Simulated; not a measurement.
# How TlCl (Pm-3m) expands on warming, part 3 of 3

Wanted: α(T), C_P(T) and B(T) of TlCl in the quasi-harmonic approximation.

DFT RPBE, scalar-relativistic, plane waves, PAW.

So far. Step 2 (A first coarse run): The start is under 3.5 GPa at this level and looks like an insulator or semiconductor on this mesh. Step 5 (Tight relaxation): The residual pressure is -0.0070 GPa, small enough for phonons. The relaxed cell has a = 4.045 Å (conventional setting).

The database entry behind the starting cell differs from later determinations by our own check (0.1 to 0.3 % short, probably kX units), so it need not match the best structure at ambient conditions.

## Step 7: Phonons of the refused cell

The study refused this cell, so its phonons are run alone to see which modes are imaginary.

File input.yaml:

```yaml
crystal:
  lattice:
    - [4.0454535242, 0.0, 0.0]
    - [0.0, 4.0454535242, 0.0]
    - [0.0, 0.0, 4.0454535242]
  atoms:
    - { symbol: Tl, position: [0.0, 0.0, 0.0] }
    - { symbol: Cl, position: [0.5, 0.5, 0.5] }
kpoints:
  mp_grid: { grid: [6, 6, 6] }
hamiltonian:
  xc: rpbe
scf:
  occupations: { method: fixed }
  lower_state_search: "off"
output:
  eigenvalues: true
phonons:
  method: dfpt
  dielectric: true
  rigid_motions: translations
  qmesh: [2, 2, 2]
  temperatures: { t_max: 1000, t_step: 50 }
  qpath:
    path:
      - [[0.0, 0.0, 0.0], [0.0, 0.5, 0.0], [0.5, 0.5, 0.0], [0.0, 0.0, 0.0], [0.5, 0.5, 0.5], [0.0, 0.5, 0.0]]
      - [[0.5, 0.5, 0.5], [0.5, 0.5, 0.0]]
    npoints: 10
```

Launch:

```
dft run input.yaml --threads 8 --pin off --max-ram 16384MiB --backend cpu --events-out ev --progress --plain --runs-dir out
```

Numbers of over 12 decimals in the logs are rounded to 6 here.

What it wrote:

```text
[...]
Crystal: 2 atoms, lattice volume = 66.207 Å³
Basis set: ecut = 420 eV, 1309 PW (Γ), exchange–correlation on 60×60×60 points (8 copies of the dense FFT grid, shifted against one another)
Bands: 14, of which v1, the nominal top of the filled ones, is band 10 counted from 1 (9 counted from 0)
Symmetry: 48 space group operations
k-points: 40 of 216 (irreducible under 8 space group operations, time reversal used)
[...]
SCF iter   1: F=—  HF=-12544.424956 eV  |F-HF|=—  |Δ(HF+E_count)|=         —  Δρ=3.58e-3  dr2=1.41e-2  ethr=1.77e-3  ⟨swp⟩=4.1  Hψ=2503  notcnv=0  defer=47
[...]
SCF iter   8: F=-12544.421744 eV  HF=-12544.421744 eV  |F-HF|=1.64e-11  |Δ(HF+E_count)|=   1.27e-9  Δρ=1.19e-7  dr2=6.65e-12  ethr=1.00e-12  ⟨swp⟩=8.1  Hψ=3420  notcnv=0
SCF 1 converged in 8 iterations: F = -12544.421744 eV  dr2 = 6.65e-12
[...]
DFPT response loops at Γ: preconditioner auto → none (the input reference at scf.mixing.eps_inf says where Resta's filter doesn't serve); β = 0.50; Broyden in place of MSR1
── the response to a field inside a basis, on 6×6×6 k-points: an SCF that follows is theirs, and a resumed run solves both again ──
Bands: 11, of which v1, the nominal top of the filled ones, is band 10 counted from 1 (9 counted from 0)
k-points: 10 of 216
[...]
Eigensolver: Dense (10 Hₖ)
SCF iter   1: F=—  HF=-12544.420292 eV  |F-HF|=—  |Δ(HF+E_count)|=         —  Δρ=6.69e-5  dr2=4.42e-7  ethr=1.00e-1
[...]
SCF iter   3: F=-12544.420294 eV  HF=-12544.420294 eV  |F-HF|=9.46e-10  |Δ(HF+E_count)|=   4.40e-7  Δρ=1.00e-6  dr2=5.68e-10  ethr=6.60e-10
SCF 1 converged in 3 iterations: F = -12544.420294 eV  dr2 = 5.68e-10
[...]
WARN: field response: ε∞ stands inside a basis, on 6×6×6 points; the force constants stand on the 6×6×6 k-mesh, whose period is 13.20 times the interband length at k = (0.0000, 0.0000, -0.5000), direct gap 2.589 eV, under 14: take them and everything formed from them as unconverged, and compare with a denser kpoints.mp_grid
NSCF: frozen V_eff on 20 k-points
[...]
DFPT response loops at q = (0, 0, -0.5) (fractional): preconditioner auto → Resta (q_TF=auto, 2.235 Å⁻¹)  ε∞=4.8 (no band partly filled); β = 1.00, the filter's whole step (`scf.mixing.beta` (0.50) is not read by the response loops at its default; to damp them type it under 1.00, their step now; it binds the ground state too); Broyden in place of MSR1
[...]
SCF converged after 8 iterations
Free energy (F): -12544.421744 eV
[...]
Internal energy: -12544.421744 eV  (E = F + TS)
E sigma→0 (E₀):  -12544.421744 eV
Fermi energy:    3.368506 eV
[...]
--- Band table (eV; the first three rows and the last of 40) ---
  k-point 0: bands = [... 6 lower, -0.7919, 2.5156, 2.5156, 2.5156, 10.6644, 10.6644, 10.6644, 11.6893]
  k-point 1: bands = [... 6 lower, -0.8873, 2.5855, 2.5855, 2.6227, 8.9094, 10.4801, 10.4801, 11.8689]
  k-point 2: bands = [... 6 lower, -1.0868, 2.7318, 2.7318, 3.0058, 6.9114, 10.0972, 10.0972, 12.3643]
  k-point 39: bands = [... 6 lower, 1.0120, 2.1026, 2.1026, 2.1026, 6.5515, 6.5515, 6.5515, 15.5931]
--- Phonons (Γ-DFPT): 2 representative perturbations + reference, on 40 of 216 k-points (Σ response iterations 6) ---
  k mesh reduced under 8 symmetry operations, with k and −k counted as one. Each operation leaves every solved perturbation unchanged. A smaller set is not considered because the run solves the response to a homogeneous field
  ASR residual: 7.450e-5 → 0.000e0 eV/Å²; symmetrization residual: 1.461e-6 eV/Å²
  ASR residual per site (eV/Å²): 7.45e-5 3.38e-5
  Γ frequencies (cm⁻¹): -43.33 -43.33 -43.33 0.00 0.00 0.00
  ε∞ (high-frequency dielectric tensor):
        4.391377     0.000000     0.000000
        0.000000     4.391377     0.000000
        0.000000     0.000000     4.391377
  softest optical mode at Γ: -43.33 cm⁻¹; the repairs (sum rule, projections) moved no ω² at Γ by more than (0.57 cm⁻¹)²
  Born effective charges Z* (e; rows j = field, columns β = displacement):
    site 0:
         1.87876   -0.00000    0.00000
        -0.00000    1.87876    0.00000
         0.00000    0.00000    1.87876
    site 1:
        -1.87876    0.00000    0.00000
         0.00000   -1.87876    0.00000
        -0.00000    0.00000   -1.87876
  Z* charge neutrality: 2.080e-3 e pre-enforcement
  solved inside a basis spanned on kpoints, on 6×6×6 k-points, its susceptibility summed on 10×10×10: ε∞ is read to err by 1.2e-2, Z* by 1.5e-2 e (field_mesh: kpoints solves on kpoints); Z* is corrected for what the basis lacks
  optical modes at Γ without the LO–TO term, one row a degenerate level:
      ω (cm⁻¹)  modes    IR ((D/Å)²/amu)
        -43.33      3             8.0868
  optical modes at Γ + LO–TO along q̂ = [1.0000, 0.0000, 0.0000]:
      ω (cm⁻¹)  modes    IR ((D/Å)²/amu)
        -43.33      2             5.3912
        133.78      1             2.6956
  optical modes at Γ + LO–TO along q̂ = [0.0000, 1.0000, 0.0000]:
      ω (cm⁻¹)  modes    IR ((D/Å)²/amu)
        -43.33      2             5.3912
        133.78      1             2.6956
  optical modes at Γ + LO–TO along q̂ = [0.0000, 0.0000, 1.0000]:
      ω (cm⁻¹)  modes    IR ((D/Å)²/amu)
        -43.33      2             5.3912
        133.78      1             2.6956
--- Phonons (arbitrary-q DFPT): 4 irreducible q on the 2×2×2 mesh ---
  q = [0.0000, 0.0000, 0.0000] (star 1, of the zone-centre solve; hermiticity 1.40e-5, symmetrization 7.45e-12): -43.33 -43.33 -43.33 -0.00 0.00 0.00
  q = [0.0000, 0.0000, -0.5000] (star 3, 4 solved perturbations in 208 linear systems a pass and spin channel, the states on 64 of 216 k-point pairs; hermiticity 4.35e-14, symmetrization 4.46e-12): -18.21 -18.21 32.09 32.09 59.40 138.50
[...]
q = [-0.5000, -0.5000, -0.5000] (star 1, 2 solved perturbations on 40 of 216 k-point pairs; hermiticity 2.36e-13, symmetrization 1.32e-11): 32.47 32.47 32.47 99.19 99.19 99.19
  sum rule: each row above includes the acoustic sum rule's correction from the zone centre's row sums; it moved no ω² by more than (0.51 cm⁻¹)²
  mesh force constants: q→R imaginary residual 1.61e-17; ASR residual 7.450e-5 → 0.000e0 eV/Å²; symmetrization residual 8.882e-16 eV/Å²
  interpolated dispersion: 63 rows × 6 modes
  density of states and harmonic sums: on the 16×16×16 q-mesh, interpolated from the force constants of a 2×2×2 supercell (with the dipole–dipole term)
  largest difference from the sums on the solved wave vectors: F 3.35e-1 eV, S 4.30e-4 and C_V 9.50e-5 eV/K
  zero-point energy: 0.015591 eV/cell   skipped modes (ω ≤ 0): 201, of them read as no rigid motion or as one in doubt: 198 (1.146e0 modes/cell left out, lowest -43.33 cm⁻¹)   left out of the sums: 1.91e-1 of the cell's modes: C_V's classical limit lies that fraction below 3 k_B per atom; for a crystal, a wire or a layer, F and S can be off by more, and a phonons.interpolated_qmesh denser along its periods is the remedy for the sampling
```

Elapsed: 12 s, on 8 threads of Arm Neoverse V1, shared host; peak memory 0.58 GiB.

Numbers from this step:

```yaml
gamma_frequencies: -43.33, -43.33, -43.33, 0, 0, 0 cm⁻¹ (negative: imaginary)
lowest_frequency_on_the_path: -43.33 cm⁻¹
point_group: m-3m
highest_frequency: 138.5 cm⁻¹
```

ε∞:

```
4.39 0.00 0.00
0.00 4.39 0.00
0.00 0.00 4.39
```

Born charge (rows field, columns displacement) (e), principal values of the symmetric part by kind of site:

```
atom  atoms with these values    low  middle   high   mean
 Tl1                        1   1.88    1.88   1.88   1.88
 Cl2                        1  -1.88   -1.88  -1.88  -1.88
```

In full for Tl1:

```
1.88 0.00 0.00
0.00 1.88 0.00
0.00 0.00 1.88
```

LO-TO term included. Phonon branches along the path, in cm⁻¹:

```
    point  branch 1  branch 2  branch 3  branch 4  branch 5  branch 6
        Γ       -43       -43         0         0         0       134
  halfway       -28       -28        13        13        42       136
        X       -18       -18        32        32        59       138
  halfway       -21        -4        16        34        65       108
        M       -33       -23        26        26        70        70
  halfway       -24         9        18        32        59       117
        Γ       -43       -43         0         0         0       134
  halfway        16        16        28        55        55       105
        R        32        32        32        99        99        99
  halfway        13        19        35        52        72        96
        X       -18       -18        32        32        59       138
jump to R        32        32        32        99        99        99
  halfway        17        31        31        67        85        85
        M       -33       -23        26        26        70        70
```

The phonon branches as a text plot (rows in cm⁻¹):

```
    135 |*********              ****                    **
    127 |         *           **    ***                *
    120 |          *         *                        *
    112 |                              *
    104 |                  **           *            *
     97 |           *     *              ** ******  *     **
     89 |            *                     **    ***       **
     82 |                *                        **        **
     74 |             * *                  *        *         ***
     67 |          **********            **        * **      *
     59 |      ****          *                         ***
     51 |    **               *         *           *
     44 |   *                          *
     36 |        ***           *     **       **  *******     *
     29 |  *   ***  ***********        *******  ***   ***********
     21 | *  **   ****     *** **   ***  **        **       *
     14 |   *                    * **   *           **       *
      6 |***       *         ***** *   *                       *
     -2 |*                       **                  *
     -9 |         *        **                         *
    -17 |     *******     *    *     **               ****    **
    -24 |   **      ***********                                 *
    -32 |             ***      **   *
    -40 |***                    ****
         Γ      X      M          Γ            R        X|R     M
```

Tetrahedra on 16 16 16, mean over bins of 2 cm⁻¹. Table of phonon density of states by wavenumber; read off at these points:

```
wavenumber (cm⁻¹)  phonon density of states (1/cm⁻¹/cell)
            -43.0                                  3.6e-4
            -39.0                                 0.00315
            -33.0                                 0.00674
            -29.0                                  0.0114
            -23.0                                  0.0440
            -19.0                                  0.0883
            -13.0                                  0.0340
             -9.0                                  0.0236
             -3.0                                  0.0179
              1.0                                  0.0182
              7.0                                  0.0257
             11.0                                  0.0409
             17.0                                  0.0566
             21.0                                    0.07
             25.0                                   0.109
             31.0                                   0.156
             35.0                                  0.0912
             41.0                                  0.0193
             45.0                                  0.0174
             51.0                                  0.0187
             55.0                                  0.0240
             61.0                                  0.0435
             65.0                                  0.0432
             69.0                                  0.0501
             71.0                                  0.0357
             75.0                                  0.0232
             79.0                                  0.0197
             85.0                                  0.0199
             89.0                                  0.0251
             93.0                                  0.0379
             95.0                                  0.0273
             99.0                                  0.0171
            105.0                                  0.0155
            109.0                                  0.0154
            115.0                                  0.0154
            119.0                                  0.0162
            125.0                                  0.0170
            129.0                                  0.0194
            135.0                                  0.0110
            139.0                                  6.0e-5
```

No LO-TO term. Modes at Γ, with each element's share of the kinetic energy (negative means imaginary):

```
mode  frequency (cm⁻¹)  symmetry  Tl %  Cl %
   1             -43.3       T1u    15    85
   2             -43.3       T1u    15    85
   3             -43.3       T1u    15    85
   4               0.0       T1u    85    15
   5               0.0       T1u    85    15
   6               0.0       T1u    85    15
```

Displacements in mode 3 (-43.3 cm⁻¹), the largest set to 1:
```
Tl1  0.00 -0.01 -0.17
Cl2  0.00  0.05  1.00
```

The modes has structure finer than the step of the table below, so its rows give means over 10 cm⁻¹, whole bins alone (the curve runs from -53.3 to 153 cm⁻¹). Peaks (cm⁻¹: height): Cl -22.2: 0.0131, 30.9: 0.0498, 47.7: 0.0204, 68.4: 0.0403, 91.7: 0.0386, 117.6: 0.0178, 128.0: 0.0204; Tl -19.7: 0.0651, 30.9: 0.102, 60.6: 0.0150.

Phonopy on the run's constants, 15x15x15 mesh, Gaussian sigma 2.0 cm⁻¹. Modes against wavenumber; means over each step; values in 1/cm⁻¹/cell:

```
wavenumber (cm⁻¹)       Cl       Tl
              -40  0.00225   6.5e-4
              -30  0.00711  0.00558
              -20  0.00969   0.0514
              -10  0.00536   0.0245
                0   9.6e-4  0.00763
               10  0.00943   0.0316
               20   0.0192   0.0515
               30   0.0419   0.0860
               40   0.0143   0.0136
               50   0.0167  0.00512
               60   0.0245   0.0119
               70   0.0342  0.00419
               80   0.0201   7.6e-4
               90   0.0281   8.0e-4
              100   0.0178   7.7e-4
              110   0.0136   8.0e-4
              120   0.0150   9.6e-4
              130   0.0167  0.00124
              140  0.00314   1.5e-4
```

The lowest solved frequency is -43.3 cm⁻¹, so the cell is unstable here and gives no valid free energy.

## Step 8: Summary of results

| Quantity | Value |
| --- | --- |
| lowest frequency at the solved wavevectors | -43.3 cm⁻¹ |

With imaginary harmonic modes at the relaxed cell the quasi-harmonic free energy is undefined, so no expansion is obtained for this phase at this level. The softest solved mode is 43i cm⁻¹ at q = (0, 0, 0), and 3 of 4 solved wavevectors carry a mode beyond 8i cm⁻¹. The starting cell comes from a crystallographic database, so the instability may belong to the level of theory or to the 0 K harmonic picture and not to the crystal; this functional changes the volume by +17 % against that cell. The log warns that the k-mesh is coarse for the response calculation and asks for a check on a denser one. The PAW files were made for PBE and are used here under another functional, for which the program regenerates the frozen cores. The cell of these runs is 17 % larger in volume than the database cell, so they may describe another state of the crystal than the one measured.

[Logs are printed without paths, hosts, clocks, repeated set-up lines and the standing remarks that a program may print on its own settings, such as how far it seeks lower states.]

[Hosts, paths, dates, database ids (printed as entryN), source tags and the programs' standing remarks are cut or masked in the printed files.]

[A step with changed settings may run another functional than the one named; its input shows which.]
